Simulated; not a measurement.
## Moving the knobs of a GW run on LiTaO3 (R3c)

Aim: change settings of a G0W0 run on LiTaO3 (R3c) and see what moves.

Main program and level: unnamed code; G0W0 on LDA, plane waves, PAW.

Report form: the programs' logs are mostly left out.

**1. Set-up**

It takes space group R3c (No. 161, trigonal). Conventional cell: a = 5.154 Å, b = 5.154 Å, c = 13.783 Å, α = 90.00°, β = 90.00°, γ = 120.00°. Li has 6 O at 2.04 to 2.31 Å nearest. Ta has 6 O at 1.91 to 2.07 Å nearest. Nearest to O lie 2 Ta at 1.91 to 2.07 Å and 2 Li at 2.04 to 2.31 Å. Farther neighbours and most contacts between anions are not listed.

Structure file:

```cif
data_structure
_symmetry_space_group_name_H-M 'P 1'
_symmetry_Int_Tables_number 1
_cell_length_a 5.4738
_cell_length_b 5.4738
_cell_length_c 5.4738
_cell_angle_alpha 56.171
_cell_angle_beta 56.171
_cell_angle_gamma 56.171
_cell_volume 105.69
loop_
_atom_site_label
_atom_site_type_symbol
_atom_site_fract_x
_atom_site_fract_y
_atom_site_fract_z
_atom_site_occupancy
Li1 Li 0.28080 0.28080 0.28080 1
Li2 Li 0.78080 0.78080 0.78080 1
Ta3 Ta 0.00090 0.00090 0.00090 1
Ta4 Ta 0.50090 0.50090 0.50090 1
O5 O 0.11927 0.36370 0.72643 1
O6 O 0.72643 0.11927 0.36370 1
O7 O 0.36370 0.72643 0.11927 1
O8 O 0.22643 0.86370 0.61927 1
O9 O 0.86370 0.61927 0.22643 1
O10 O 0.61927 0.22643 0.86370 1
```

The cell and positions come from the Crystallography Open Database and are kept as given unless a step says otherwise. Spin-orbit coupling is left out unless a step names it. The default PAW set here is soft_2. Its files were made with PBE.

**2. The base run: 4×4×4 mesh, 269 empty bands, screening to 108 eV**

G0W0 replaces the xc potential by the self-energy, built once from these orbitals. Only a window of levels is corrected, while the sums run over the empty bands that the input names.

File input.yaml:

```yaml
crystal:
  lattice:
    - [2.577, 1.4878316437, 4.5943333333]
    - [-2.577, 1.4878316437, 4.5943333333]
    - [0.0, -2.9756632874, 4.5943333333]
  atoms:
    - { symbol: Li, position: [0.2808, 0.2808, 0.2808] }
    - { symbol: Li, position: [0.7808, 0.7808, 0.7808] }
    - { symbol: Ta, position: [0.0009, 0.0009, 0.0009] }
    - { symbol: Ta, position: [0.5009, 0.5009, 0.5009] }
    - { symbol: O, position: [0.11927, 0.3637, 0.72643] }
    - { symbol: O, position: [0.72643, 0.11927, 0.3637] }
    - { symbol: O, position: [0.3637, 0.72643, 0.11927] }
    - { symbol: O, position: [0.22643, 0.8637, 0.61927] }
    - { symbol: O, position: [0.8637, 0.61927, 0.22643] }
    - { symbol: O, position: [0.61927, 0.22643, 0.8637] }
kpoints:
  mp_grid: { grid: [4, 4, 4] }
hamiltonian:
  xc: lda
scf:
  occupations: { method: fixed }
gw:
  n_empty_bands: 269
  ecut_chi: 108
  qp_bands: [v3, c3]
  qp_kpoints: band_edges
  screening: { model: contour_deformation }
```

The run is started by

```
> dft run input.yaml --threads 3 --pin off --max-ram 92160MiB --backend cuda --events-out ev --progress --plain --runs-dir out --devices 1 --max-vram 13GiB  # rebuilt from the run's record
```

Run time: 24 s. Hardware: 1 × NVIDIA H100 80GB HBM3 (shared by 6 runs) with 3 threads of AMD EPYC 7R13 (Zen 3), shared host; peak memory 1.4 GiB.

Numbers from this step:

| Quantity | Value |
| --- | --- |
| bands summed | 303 |
| RPA ε∞ on this mesh (eigenvalues) | 4.933, 4.933, 5.033 |
| plane waves in the screening matrix | 277 |
| q-points in the mesh | 64 |
| G0W0 gap on the mesh | 5.462 eV |
| k of the valence top | 0, 0, 0 |
| k of the conduction bottom | 0, 0, 0 |
| starting gap on the mesh | 3.795 eV |
| Z at the valence top | 0.7459 |
| Z at the conduction bottom | 0.7972 |
| least direct G0W0 gap on the computed points | 5.462 eV |

The gap on the mesh goes from 3.80 eV to 5.46 eV, a correction of +1.67 eV. Between the two edge states, bare exchange in place of the xc potential would open the gap by 10.93 eV, and correlation takes back 9.27 eV.

**3. Variant: coarser q mesh**

Changes to input.yaml since step 2:

```diff
@@ -23,4 +23,4 @@
 gw:
-  n_empty_bands: 269
-  ecut_chi: 108
+  n_empty_bands: 239
+  ecut_chi: 100
   qp_bands: [v3, c3]
@@ -28 +28,2 @@
   screening: { model: contour_deformation }
+  q_mesh: [2, 2, 2]
```

The job ended after 6.5 s (1 × NVIDIA H100 80GB HBM3 (shared by 6 runs) with 3 threads; peak memory 1.3 GiB).

Against the base:

| setting | base | variant |
| --- | --- | --- |
| empty bands | 269 | 239 |
| screening cutoff (eV) | 108 | 100 |
| q mesh | - | [2, 2, 2] |

| quantity | variant | base |
| --- | --- | --- |
| starting gap on the mesh | 3.795 | 3.795 |
| G0W0 gap on the mesh | 5.491 | 5.462 |
| least direct G0W0 gap on the computed points | 5.496 | 5.462 |
| Z at the valence top | 0.744 | 0.746 |
| Z at the conduction bottom | 0.794 | 0.797 |

**4. Variant: larger pair-density box**

Changes to input.yaml since step 3:

```diff
@@ -28,2 +28,2 @@
   screening: { model: contour_deformation }
-  q_mesh: [2, 2, 2]
+  ecutfock_ratio: 2
```

It took 15 s on 1 × NVIDIA H100 80GB HBM3 (shared by 6 runs) with 3 threads; peak memory 1.3 GiB.

The G0W0 gap on the mesh is 5.460 eV.

Against the base:

| setting | base | variant |
| --- | --- | --- |
| empty bands | 269 | 239 |
| screening cutoff (eV) | 108 | 100 |
| ecutfock ratio | - | 2 |

| quantity | variant | base |
| --- | --- | --- |
| starting gap on the mesh | 3.795 | 3.795 |
| G0W0 gap on the mesh | 5.460 | 5.462 |
| least direct G0W0 gap on the computed points | 5.460 | 5.462 |
| Z at the valence top | 0.747 | 0.746 |
| Z at the conduction bottom | 0.798 | 0.797 |

**5. Summary of results**

```
base                    : 5.46 eV, 24 s
coarser q mesh          : 5.49 eV, 6.5 s
larger pair-density box : 5.46 eV, 15 s
```

Coarser q mesh: the gap moves by +0.03 eV and the time by a factor of 0.27; such settings are too crude to quote. The variant differs from the base in empty bands, screening cutoff and q mesh together, so the change can't be laid to one of them. Larger pair-density box: the gap moves by −0.002 eV. The variant differs from the base in empty bands, screening cutoff and ecutfock ratio together, so the change can't be laid to one of them. All runs here use a coarse mesh and modest cutoffs; they test settings and are not final values. The many-body steps are scalar-relativistic: spin-orbit coupling is not in them.

[Paths, hosts, dates, memory and timing lines, banners, echoed tables and standing remarks are left out of the program output.]

[Logs are printed without paths, hosts, clocks, repeated set-up lines and the standing remarks that a program may print on its own settings, such as how far it seeks lower states.]

[Runs of the session that timed out or met a known fault of the program may be left out.]

[Cells called generated may have been cut or substituted from an entry of the Crystallography Open Database or the Materials Project.]

[Hosts, paths, dates, database ids (printed as entryN), source tags and the programs' standing remarks are cut or masked in the printed files.]
